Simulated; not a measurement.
```
Bands by layer and vacuum level of monolayer SiS2
1.0
     7.94686    0.00000    0.00000
     0.00000    5.87957    0.00000
     0.00000    0.00000   18.01917
S Si
8 4
Direct
  0.35590 0.65640 0.58314
  0.14410 0.15640 0.58314
  0.89668 0.69126 0.57714
  0.60332 0.19126 0.57714
  0.39668 0.27734 0.42286
  0.10332 0.77734 0.42286
  0.85590 0.31220 0.41686
  0.64410 0.81220 0.41686
  0.13590 0.81645 0.53985
  0.36410 0.31645 0.53985
  0.63590 0.15215 0.46015
  0.86410 0.65215 0.46015
# method: DFT, PBEsol, plane-wave PAW, default files, scalar-relativistic
# program: unnamed code
# settings of one run: cutoff 420 eV, 4×6×1 k-mesh, Fermi-Dirac occupations, smearing width 0.02 eV, photon energies (21.2, 60, 900, 1486.7, 5414.7) eV, gaussian fwhm 0.6 eV, lorentzian fwhm at zero 0.2 eV, sample temperature 300 K, light unpolarised, analyser angle 45 deg from the beam (unpolarised) or the polarisation (linear), emission gaussian fwhm 0.8 eV, emission angle 75 deg from the normal, DOS method Gaussian, spectral half width 0.1 eV, supercell matrix ([1, 0, 0], [0, 1, 0], [0, 0, 1]), primitive lattice ([7.946856, 0.0, 0.0], [0.0, 5.879571, 0.0], [0.0, 0.0, 18.019175]) Å, paw, PAW set soft 2
# cost: 7 runs, 7 min in all on 4 threads of Arm Neoverse V2, shared host (the runs of this entry)
# notes: The program’s warnings: xc potential rough in thin density. The affinity uses the Kohn–Sham gap, which is too small, so the true affinity is lower and the true ionisation potential usually higher.
# ionisation potential: 6.57 eV
# electron affinity (Kohn–Sham): 3.27 eV
```

[Logs are printed without paths, hosts, clocks, repeated set-up lines and the standing remarks that a program may print on its own settings, such as how far it seeks lower states.]

[Hosts, paths, dates, database ids (printed as entryN), source tags and the programs' standing remarks are cut or masked in the printed files.]

[Maps of the electrostatic potential energy from the program leave out the sawtooth potential of an applied field or a dipole correction, so their vacuum need not be flat; work functions include it.]
